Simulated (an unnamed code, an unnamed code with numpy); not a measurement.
# Electron–phonon renormalisation of the gap of BaC2, part 3 of 4

Aim: by how much do lattice vibrations shift the gap of BaC2 at 0 K and on heating? The cell was relaxed beforehand at this level; its volume lies 7.0 % under that of the starting entry.

unnamed code; DFT PBEsol, scalar-relativistic, plane waves, PAW; PAW set soft_1.

So far, gap on the ground-state mesh (eV): step 2 (tighter thresholds) 1.22; step 3 (effective masses) 1.22; step 5 (phonons) 1.18. Also highest frequency (cm⁻¹): step 5 1831.

### Step 6. The crystal at rest

The undisplaced cell with the same mesh and settings, so that errors cancel in the differences.

System of this step: BaC2. Symmetry: R-3m, No. 166, trigonal system. The conventional cell has a = 5.084 Å, b = 5.084 Å, c = 7.361 Å, α = 90.00°, β = 90.00°, γ = 120.00°. Nearest to Ba lie 14 C at 2.99 to 3.47 Å. Nearest to C lie 4 C at 1.26 to 3.17 Å and 7 Ba at 2.99 to 3.47 Å. Farther neighbours are not listed.

Contents of input.yaml:

```yaml
crystal:
  lattice:
    - [5.0837901408, 2.9351276063, 4.9074129786]
    - [-5.0837901408, 2.9351276063, 4.9074129786]
    - [0.0, -5.8702552126, 4.9074129786]
  atoms:
    - { symbol: Ba, position: [0.5, 0.0, 0.0] }
    - { symbol: Ba, position: [0.0, 0.0, 0.0] }
    - { symbol: Ba, position: [0.5, 0.5, 0.0] }
    - { symbol: Ba, position: [0.0, 0.5, 0.0] }
    - { symbol: Ba, position: [0.5, 0.0, 0.5] }
    - { symbol: Ba, position: [0.0, 0.0, 0.5] }
    - { symbol: Ba, position: [0.5, 0.5, 0.5] }
    - { symbol: Ba, position: [0.0, 0.5, 0.5] }
    - { symbol: C, position: [0.2929589142, 0.2929589142, 0.2929589142] }
    - { symbol: C, position: [0.7929589142, 0.2929589142, 0.2929589142] }
    - { symbol: C, position: [0.2929589142, 0.7929589142, 0.2929589142] }
    - { symbol: C, position: [0.7929589142, 0.7929589142, 0.2929589142] }
    - { symbol: C, position: [0.2929589142, 0.2929589142, 0.7929589142] }
    - { symbol: C, position: [0.7929589142, 0.2929589142, 0.7929589142] }
    - { symbol: C, position: [0.2929589142, 0.7929589142, 0.7929589142] }
    - { symbol: C, position: [0.7929589142, 0.7929589142, 0.7929589142] }
    - { symbol: C, position: [0.2070410858, 0.2070410858, 0.2070410858] }
    - { symbol: C, position: [0.7070410858, 0.2070410858, 0.2070410858] }
    - { symbol: C, position: [0.2070410858, 0.7070410858, 0.2070410858] }
    - { symbol: C, position: [0.7070410858, 0.7070410858, 0.2070410858] }
    - { symbol: C, position: [0.2070410858, 0.2070410858, 0.7070410858] }
    - { symbol: C, position: [0.7070410858, 0.2070410858, 0.7070410858] }
    - { symbol: C, position: [0.2070410858, 0.7070410858, 0.7070410858] }
    - { symbol: C, position: [0.7070410858, 0.7070410858, 0.7070410858] }
kpoints:
  mp_grid: { grid: [2, 2, 2] }
hamiltonian:
  xc: pbesol
  pseudopotentials: { kind: paw, paw: { folder: soft_1 }, xc_functional: pbe }
scf:
  occupations: { method: gaussian, width: 0.01 }
  n_extra_bands: 8
output:
  stress: true
  eigenvalues: true
  eigenstates: { kpoints: [[0.0, 0.0, 0.0], [0.0, 0.0, 0.0]] }
```

Run with:

```
dft run input.yaml --threads 4 --pin off --max-ram 10240MiB --backend cpu --events-out ev --progress --plain --runs-dir out
```

Numbers of over 12 decimals in the logs are rounded to 6 here.

Output:

```text
[...]
Crystal: 24 atoms, lattice volume = 439.358 Å³
Basis set: ecut = 420 eV, 8537 PW (Γ)
Bands: 80, of which v1, the nominal top of the filled ones, is band 72 counted from 1 (71 counted from 0)
Symmetry: 96 space group operations
[...]
k-points: 4 of 8
[...]
SCF iter   1: F=—  HF=-50849.064126 eV  |F-HF|=—  |Δ(HF+E_count)|=         —  Δρ=6.61e-2  dr2=1.43e1  ethr=3.10e-3  ⟨swp⟩=8.2  Hψ=1525  notcnv=0
[...]
SCF iter   7: F=-50844.731426 eV  HF=-50844.731426 eV  |F-HF|=2.01e-9  |Δ(HF+E_count)|=   5.21e-7  Δρ=3.33e-6  dr2=4.80e-8  ethr=6.94e-11  ⟨swp⟩=10.2  Hψ=2030  notcnv=0
SCF 1 converged in 7 iterations: F = -50844.731426 eV  dr2 = 4.80e-8
[...]
SCF converged after 7 iterations
Free energy (F): -50844.731426 eV
[...]
Internal energy: -50844.731426 eV  (E = F + TS)
E sigma→0 (E₀):  -50844.731426 eV
Fermi energy:    8.218524 eV
[...]
--- Stress (GPa, compression-positive) ---
        0.015941       0.000000       0.000000
        0.000000       0.015941      -0.000000
        0.000000       0.000000       0.044044
  P = ⅓ Tr σ = 0.0253 GPa (0.253 kbar)
--- Band table (eV) ---
  k-point 0: bands = [... 68 lower, 6.8894, 6.8894, 6.8894, 7.6272, 8.8099, 8.8099, 10.0481, 10.0481, ... 4 higher]
  k-point 1: bands = [... 68 lower, 6.7845, 6.7845, 7.1847, 7.1847, 9.3664, 9.3664, 10.7250, 10.7250, ... 4 higher]
  k-point 2: bands = [... 68 lower, 6.7240, 6.7240, 7.3239, 7.3239, 10.3457, 10.3457, 10.6102, 10.6102, ... 4 higher]
  k-point 3: bands = [... 68 lower, 7.1158, 7.1158, 7.1158, 7.1158, 11.6264, 11.6264, 11.6264, 11.6264, ... 4 higher]
```

Run time: 6.3 s. Hardware: 4 threads of Arm Neoverse V1, shared host; peak memory 1 GiB; 22 s of CPU time.

Numbers from this step:

```yaml
free_energy: -50844.7314 eV
pressure: 0.02531 GPa
energy_per_atom: -2118.5305 eV
```

From the run's Fermi level; bands 1 to 72 are filled. Levels at the listed points:

```tsv
k1	k2	k3	band 70 (eV)	band 71 (eV)	band 72 (eV)	band 73 (eV)	band 74 (eV)	band 75 (eV)
0	0	0	-1.329	-1.329	-0.5913	0.5914	0.5914	1.83
0	0	0	-1.329	-1.329	-0.5913	0.5914	0.5914	1.83
```

The run ends at a pressure of 0.03 GPa.

### Step 7. Thermal line, sign 1

All modes are displaced at once by their r.m.s. amplitudes at 0 K with random signs.

Contents of input.yaml:

```yaml
crystal:
  lattice:
    - [5.0837901408, 2.9351276063, 4.9074129786]
    - [-5.0837901408, 2.9351276063, 4.9074129786]
    - [0.0, -5.8702552126, 4.9074129786]
  atoms:
    - { symbol: Ba, position: [0.5015646968, -0.0019478403, -0.0019705804] }
    - { symbol: Ba, position: [-0.0127767744, -0.0046388862, 0.0024420576] }
    - { symbol: Ba, position: [0.5049031443, 0.4895239931, -0.0050228696] }
    - { symbol: Ba, position: [0.0053330396, 0.4977743389, -0.0027341786] }
    - { symbol: Ba, position: [0.4969582643, 0.0130996526, 0.4997449792] }
    - { symbol: Ba, position: [0.0035782323, 0.0021551134, 0.4985894404] }
    - { symbol: Ba, position: [0.497641964, 0.5046641918, 0.5020171619] }
    - { symbol: Ba, position: [-0.0028706467, 0.5017739668, 0.5041270717] }
    - { symbol: C, position: [0.296169988, 0.3029523045, 0.2935420786] }
    - { symbol: C, position: [0.8109092306, 0.2864095515, 0.2844139216] }
    - { symbol: C, position: [0.2929018812, 0.8048069857, 0.2833684075] }
    - { symbol: C, position: [0.79915714, 0.7889833358, 0.307167718] }
    - { symbol: C, position: [0.2965976919, 0.2874602385, 0.8101460682] }
    - { symbol: C, position: [0.80237638, 0.2864456718, 0.7808408608] }
    - { symbol: C, position: [0.2880865704, 0.7993576947, 0.8037356931] }
    - { symbol: C, position: [0.8041717539, 0.7887222803, 0.7783029191] }
    - { symbol: C, position: [0.2088513403, 0.2004550583, 0.2162831856] }
    - { symbol: C, position: [0.7056930534, 0.2115048167, 0.2151656873] }
    - { symbol: C, position: [0.2013727424, 0.7185779154, 0.1919593661] }
    - { symbol: C, position: [0.7115449761, 0.7089600454, 0.22228599] }
    - { symbol: C, position: [0.2107414862, 0.2085303362, 0.7065488376] }
    - { symbol: C, position: [0.7247305673, 0.1882276751, 0.7019694625] }
    - { symbol: C, position: [0.2127065668, 0.7010434431, 0.7205686996] }
    - { symbol: C, position: [0.6987942572, 0.690070607, 0.7157938197] }
kpoints:
  mp_grid: { grid: [2, 2, 2] }
hamiltonian:
  xc: pbesol
  pseudopotentials: { kind: paw, paw: { folder: soft_1 }, xc_functional: pbe }
scf:
  occupations: { method: gaussian, width: 0.01 }
  n_extra_bands: 8
output:
  forces: true
  stress: true
  eigenvalues: true
  eigenstates: { kpoints: [[0.0, 0.0, 0.0], [0.0, 0.0, 0.0]] }
```

Output:

```text
[...]
Crystal: 24 atoms, lattice volume = 439.358 Å³
Basis set: ecut = 420 eV, 8537 PW (Γ), exchange–correlation on 108×108×108 points (8 copies of the dense FFT grid, shifted against one another)
Bands: 80, of which v1, the nominal top of the filled ones, is band 72 counted from 1 (71 counted from 0)
Symmetry: 1 space group operations
[...]
k-points: 8
[...]
SCF iter   1: F=—  HF=-50847.818468 eV  |F-HF|=—  |Δ(HF+E_count)|=         —  Δρ=6.35e-2  dr2=1.31e1  ethr=3.10e-3  ⟨swp⟩=8.8  Hψ=3168  notcnv=0
[...]
SCF iter  10: F=-50843.903894 eV  HF=-50843.903894 eV  |F-HF|=2.89e-8  |Δ(HF+E_count)|=   1.35e-8  Δρ=2.86e-6  dr2=5.13e-8  ethr=6.94e-11  ⟨swp⟩=13.8  Hψ=2936  notcnv=0
SCF 1 converged in 10 iterations: F = -50843.903894 eV  dr2 = 5.13e-8
[...]
SCF converged after 10 iterations
Free energy (F): -50843.903894 eV
[...]
Internal energy: -50843.903894 eV  (E = F + TS)
E sigma→0 (E₀):  -50843.903894 eV
Fermi energy:    8.191964 eV
[...]
--- Forces (eV/Å), atoms counted from 1 ---
  atom   1  Ba     0.02847049    -0.28517958    -0.12768861
  atom   2  Ba     0.17006122     0.14111088     0.29449902
  atom   3  Ba    -0.15662202    -0.20159275     0.36116021
  atom   4  Ba    -0.02487095    -0.14331130     0.08612335
  atom   5  Ba     0.26995653    -0.04110990    -0.20683581
  atom   6  Ba     0.25528302     0.04374299    -0.02946870
  atom   7  Ba    -0.09957400     0.16296507    -0.10587017
  atom   8  Ba     0.18579425     0.21678261     0.01922374
  atom   9  C      0.21002016    -0.37361189    -3.21455315
  atom  10  C     -0.10523639    -0.03862533     1.95456462
  atom  11  C      0.16560953    -0.17355644    -3.38367186
  atom  12  C     -0.14898372     0.05632906     1.80492841
  atom  13  C     -0.05318792     0.61220346    -3.73226882
  atom  14  C     -0.14099292    -0.17595200     0.68343195
  atom  15  C      0.14159679     0.19352015    -0.14830216
  atom  16  C     -0.19176898    -1.08544989    -3.78697059
  atom  17  C     -0.26369475     0.52767527     3.17254163
  atom  18  C     -0.11060773    -0.00947852    -2.03331570
  atom  19  C      0.30386358    -0.24952208     3.50648637
  atom  20  C     -0.02165511     0.15069707    -2.14802669
  atom  21  C      0.06747608    -0.43260391     3.65725837
  atom  22  C     -0.45054320    -0.06367350    -0.59457162
  atom  23  C     -0.02865768     0.24595525    -0.03047135
  atom  24  C     -0.00174544     0.92269296     4.00179589
  max |Σ_I F_I| component: 9.16e-6 eV/Å
--- Stress (GPa, compression-positive) ---
        0.568951      -0.008461       0.090231
       -0.008461       0.351494       0.141824
        0.090231       0.141824      -4.202103
  P = ⅓ Tr σ = -1.0939 GPa (-10.939 kbar)
--- Band table (eV; the first three rows and the last of 8) ---
  k-point 0: bands = [... 68 lower, 6.8971, 6.9438, 6.9715, 7.6115, 8.7724, 8.8541, 9.9306, 9.9734, ... 4 higher]
  k-point 1: bands = [... 68 lower, 6.7857, 6.8378, 7.1814, 7.2671, 9.2192, 9.3806, 10.5529, 10.6526, ... 4 higher]
  k-point 2: bands = [... 68 lower, 6.8205, 6.8770, 7.1967, 7.2495, 9.3299, 9.4085, 10.5477, 10.6404, ... 4 higher]
  k-point 7: bands = [... 68 lower, 7.1403, 7.1893, 7.2352, 7.2836, 11.2707, 11.3165, 11.4152, 11.4566, ... 4 higher]
```

Elapsed: 14 s, on 4 threads; peak memory 1.3 GiB; 50 s of CPU time.

Numbers from this step:

- free energy: -50843.9039 eV
- pressure: -1.094 GPa
- energy per atom: -2118.4960 eV

From the run's Fermi level; bands 1 to 72 are filled. Levels at the listed points:

```tsv
k1	k2	k3	band 70 (eV)	band 71 (eV)	band 72 (eV)	band 73 (eV)	band 74 (eV)	band 75 (eV)
0	0	0	-1.248	-1.22	-0.5805	0.5805	0.6622	1.739
0	0	0	-1.248	-1.22	-0.5805	0.5805	0.6622	1.739
```

Force by atom:

```tsv
atom	x (eV/Å)	y (eV/Å)	z (eV/Å)	size
Ba1	0.03	-0.29	-0.13	0.31
Ba2	0.17	0.14	0.29	0.37
Ba3	-0.16	-0.20	0.36	0.44
Ba4	-0.02	-0.14	0.09	0.17
Ba5	0.27	-0.04	-0.21	0.34
Ba6	0.26	0.04	-0.03	0.26
Ba7	-0.10	0.16	-0.11	0.22
Ba8	0.19	0.22	0.02	0.29
C9	0.21	-0.37	-3.21	3.24
C10	-0.11	-0.04	1.95	1.96
C11	0.17	-0.17	-3.38	3.39
C12	-0.15	0.06	1.80	1.81
C13	-0.05	0.61	-3.73	3.78
C14	-0.14	-0.18	0.68	0.72
C15	0.14	0.19	-0.15	0.28
C16	-0.19	-1.09	-3.79	3.94
C17	-0.26	0.53	3.17	3.23
C18	-0.11	-0.01	-2.03	2.04
C19	0.30	-0.25	3.51	3.53
C20	-0.02	0.15	-2.15	2.15
C21	0.07	-0.43	3.66	3.68
C22	-0.45	-0.06	-0.59	0.75
C23	-0.03	0.25	-0.03	0.25
C24	0.00	0.92	4.00	4.11
```

The run ends at a pressure of -1.09 GPa, with forces up to 4.1 eV/Å.

### Step 8. Displaced supercell, sign -1

The mirror configuration, which cancels the odd orders.

Contents of input.yaml:

```yaml
crystal:
  lattice:
    - [5.0837901408, 2.9351276063, 4.9074129786]
    - [-5.0837901408, 2.9351276063, 4.9074129786]
    - [0.0, -5.8702552126, 4.9074129786]
  atoms:
    - { symbol: Ba, position: [0.4984353032, 0.0019478403, 0.0019705804] }
    - { symbol: Ba, position: [0.0127767744, 0.0046388862, -0.0024420576] }
    - { symbol: Ba, position: [0.4950968557, 0.5104760069, 0.0050228696] }
    - { symbol: Ba, position: [-0.0053330396, 0.5022256611, 0.0027341786] }
    - { symbol: Ba, position: [0.5030417357, -0.0130996526, 0.5002550208] }
    - { symbol: Ba, position: [-0.0035782323, -0.0021551134, 0.5014105596] }
    - { symbol: Ba, position: [0.502358036, 0.4953358082, 0.4979828381] }
    - { symbol: Ba, position: [0.0028706467, 0.4982260332, 0.4958729283] }
    - { symbol: C, position: [0.2897478405, 0.282965524, 0.2923757499] }
    - { symbol: C, position: [0.7750085979, 0.299508277, 0.3015039069] }
    - { symbol: C, position: [0.2930159473, 0.7811108428, 0.302549421] }
    - { symbol: C, position: [0.7867606885, 0.7969344927, 0.2787501105] }
    - { symbol: C, position: [0.2893201366, 0.29845759, 0.7757717603] }
    - { symbol: C, position: [0.7835414485, 0.2994721567, 0.8050769677] }
    - { symbol: C, position: [0.2978312581, 0.7865601338, 0.7821821354] }
    - { symbol: C, position: [0.7817460746, 0.7971955482, 0.8076149094] }
    - { symbol: C, position: [0.2052308312, 0.2136271132, 0.1977989859] }
    - { symbol: C, position: [0.7083891181, 0.2025773548, 0.1989164842] }
    - { symbol: C, position: [0.2127094291, 0.6955042561, 0.2221228054] }
    - { symbol: C, position: [0.7025371954, 0.7051221261, 0.1917961815] }
    - { symbol: C, position: [0.2033406853, 0.2055518353, 0.7075333339] }
    - { symbol: C, position: [0.6893516042, 0.2258544964, 0.712112709] }
    - { symbol: C, position: [0.2013756047, 0.7130387284, 0.6935134719] }
    - { symbol: C, position: [0.7152879143, 0.7240115645, 0.6982883518] }
kpoints:
  mp_grid: { grid: [2, 2, 2] }
hamiltonian:
  xc: pbesol
  pseudopotentials: { kind: paw, paw: { folder: soft_1 }, xc_functional: pbe }
scf:
  occupations: { method: gaussian, width: 0.01 }
  n_extra_bands: 8
output:
  forces: true
  stress: true
  eigenvalues: true
  eigenstates: { kpoints: [[0.0, 0.0, 0.0], [0.0, 0.0, 0.0]] }
```

Output:

```text
[...]
Crystal: 24 atoms, lattice volume = 439.358 Å³
Basis set: ecut = 420 eV, 8537 PW (Γ), exchange–correlation on 108×108×108 points (8 copies of the dense FFT grid, shifted against one another)
Bands: 80, of which v1, the nominal top of the filled ones, is band 72 counted from 1 (71 counted from 0)
Symmetry: 1 space group operations
[...]
k-points: 8
[...]
k-point 0: bands = [... 68 lower, 6.8776, 6.9032, 6.9556, 7.6210, 8.8203, 8.9215, 9.9573, 10.0705, ... 4 higher]
  k-point 1: bands = [... 68 lower, 6.8271, 6.9169, 7.1665, 7.2587, 9.3616, 9.5177, 10.6284, 10.6442, ... 4 higher]
  k-point 2: bands = [... 68 lower, 6.7351, 6.7995, 7.1984, 7.2573, 9.3471, 9.4089, 10.6311, 10.6908, ... 4 higher]
  k-point 7: bands = [... 68 lower, 7.0717, 7.1320, 7.2444, 7.2711, 11.3453, 11.4504, 11.4725, 11.5208, ... 4 higher]
[key lines of the parts left out:]
SCF converged after 10 iterations
Free energy (F): -50843.955672 eV
Fermi energy:    8.220627 eV
P = ⅓ Tr σ = 1.0922 GPa (10.922 kbar)
```

Elapsed: 13 s, on 4 threads; peak memory 1.3 GiB; 51 s of CPU time.

This step gave:

```yaml
free_energy: -50843.9557 eV
pressure: 1.092 GPa
energy_per_atom: -2118.4982 eV
```

From the run's Fermi level; bands 1 to 72 are filled. Levels at the listed points:

```tsv
k1	k2	k3	band 70 (eV)	band 71 (eV)	band 72 (eV)	band 73 (eV)	band 74 (eV)	band 75 (eV)
0	0	0	-1.317	-1.265	-0.5997	0.5997	0.7009	1.737
0	0	0	-1.317	-1.265	-0.5997	0.5997	0.7009	1.737
```

The run ends at a pressure of 1.09 GPa, with forces up to 4.8 eV/Å.

### Step 9. The gap's renormalisation

Each thermal configuration displaces all atoms of the supercell along all modes at once, with r.m.s. amplitudes and random signs, and is paired with its mirror image. A pair's edges are averaged and taken against the cell at rest. The pairs give the spread. Only the first pair of displaced runs is shown.

This step: DFT PBEsol, scalar-relativistic, plane waves, PAW; PAW set soft_1 (unnamed code with numpy post-processing).

Numbers from this step:

| Item | Value |
| --- | --- |
| gap at rest | 1.183 eV |
| modes left out | 0 |
| atoms | 24 |
| zero point renormalisation | 33.4 meV |
| Fröhlich term left out | -203.5 meV at 0 K: isotropic Froehlich term of the waves longer than the supercell, not in the shifts above |

Fixed cell; edges from the mean electrostatic potential; means over the degenerate sets; no Froehlich term for waves longer than the supercell; rows above 0 K are left out, by a rule for cells under 30 atoms. Renormalisation, by row:

```tsv
T (K)	pairs of lines	gap shift (meV)	standard error (meV)	valence edge (meV)	conduction edge (meV)	potential energy (meV/atom)	harmonic value (meV/atom)	pressure change (GPa)
0	6	33.4	2.3	-3.7	29.7	33.66	33.27	-0.07
```

### Step 10. Another volume, V/V0 0.985

A slightly different volume, for the modes' and the gap's change with it.

This step: DFT PBEsol, scalar-relativistic, plane waves, PAW; PAW set soft_1 (unnamed code).

System of this step: BaC2. Symmetry: R-3m, No. 166, trigonal system. The conventional cell has a = 5.058 Å, b = 5.058 Å, c = 7.324 Å, α = 90.00°, β = 90.00°, γ = 120.00°. Nearest to Ba lie 14 C at 2.98 to 3.46 Å. Nearest to C lie 4 C at 1.26 to 3.15 Å and 7 Ba at 2.98 to 3.46 Å. Farther neighbours are not listed.

Contents of input.yaml:

```yaml
crystal:
  lattice:
    - [2.5291215128, 1.4601889862, 2.4413760979]
    - [-2.5291215128, 1.4601889862, 2.4413760979]
    - [0.0, -2.9203779724, 2.4413760979]
  atoms:
    - { symbol: Ba, position: [1.0, 0.0, 0.0] }
    - { symbol: C, position: [0.5859178285, 0.5859178285, 0.5859178285] }
    - { symbol: C, position: [0.4140821715, 0.4140821715, 0.4140821715] }
kpoints:
  mp_grid: { grid: [10, 10, 10] }
hamiltonian:
  xc: pbesol
  pseudopotentials: { kind: paw, paw: { folder: soft_1 }, xc_functional: pbe }
scf:
  occupations: { method: fixed }
output:
  forces: true
  stress: true
  eigenvalues: true
relax:
  adjacent_minimum: "off"
  f_tol: 0.001
  max_steps: 60
  cell: { stress_tol: 0.01, fix: [volume] }
```

Output:

```text
[...]
Crystal: 3 atoms, lattice volume = 54.096 Å³
Basis set: ecut = 420 eV, 1071 PW (Γ), exchange–correlation on 54×54×54 points (8 copies of the dense FFT grid, shifted against one another)
Bands: 13, of which v1, the nominal top of the filled ones, is band 9 counted from 1 (8 counted from 0)
Symmetry: 12 space group operations
[...]
k-points: 116 of 1000
[...]
--- Relaxed structure (4 steps of the walk, 4 accepted, 1 SCFs on fresh bases) ---
[...]
cell:  # Å, volume = 54.0959 Å³
    - [2.526794, 1.458845, 2.445876]
    - [-2.526794, 1.458845, 2.445876]
    - [1.6646799385576373e-19, -2.917690, 2.445876]
  atoms:
    - { symbol: Ba, position: [1.0, 5.551115123125783e-17, 0.0] }
    - { symbol: C, position: [0.586152, 0.586152, 0.586152] }
    - { symbol: C, position: [0.413848, 0.413848, 0.413848] }
[key lines of the parts left out:]
SCF converged after 6 iterations
Free energy (F): -6355.592059 eV
Fermi energy:    7.800772 eV
P = ⅓ Tr σ = 0.8227 GPa (8.227 kbar)
```

It took 8.5 s on 4 threads; peak memory 0.4 GiB.

The steps of the relaxation:

```tsv
step	energy less that of the first step (eV)	largest force component (eV/Å)	pressure (GPa)	volume (Å³)
1	0.0000	0.4244	1.32	54.10
2	-0.0012	0.0774	0.91	54.10
3	-0.0013	0.0051	0.82	54.10
4	-0.0013	0.0007	0.82	54.10
5*	-0.0013	0.0007	0.82	54.10
```

Relaxation steps marked * repeat the geometry before them on a plane-wave basis chosen anew for their cell, so energy and pressure can jump there.

The run keeps the 12 symmetry operations that it works with, so distortions that break them were not tested.

```tsv
conventional cell, symmetrised	before	after	change
a (Å)	5.058	5.054	-0.1 %
b (Å)	5.058	5.054	-0.1 %
c (Å)	7.324	7.338	+0.2 %
volume (Å³/atom)	18.03	18.03	+0.0 %
```

The relaxed structure:

```xyz
3
Lattice="2.5268 1.4588 2.4459 -2.5268 1.4588 2.4459 0.0000 -2.9177 2.4459" Properties=species:S:1:pos:R:3 pbc="T T T"
Ba    2.5268    1.4588    2.4459
C     0.0000    0.0000    4.3010
C     0.0000    0.0000    3.0367
```

This step gave:

| Item | Value |
| --- | --- |
| free energy | -6355.5921 eV |
| pressure | 0.8227 GPa |
| energy per atom | -2118.5307 eV |
| volume per atom | 18.03 Å³/atom |
| gap on the ground-state mesh | 1.142 eV |
| direct gap on the ground-state mesh | 1.995 eV |

The relaxation ends with a largest force component of 7.0e-4 eV/Å.

(Continued in part 4 of 4.)

[Launcher and loader lines and one remark on files are left out of these logs.]

[Logs are printed without paths, hosts, clocks, repeated set-up lines and the standing remarks that a program may print on its own settings, such as how far it seeks lower states.]

[Hosts, paths, dates, database ids (printed as entryN), source tags and the programs' standing remarks are cut or masked in the printed files.]
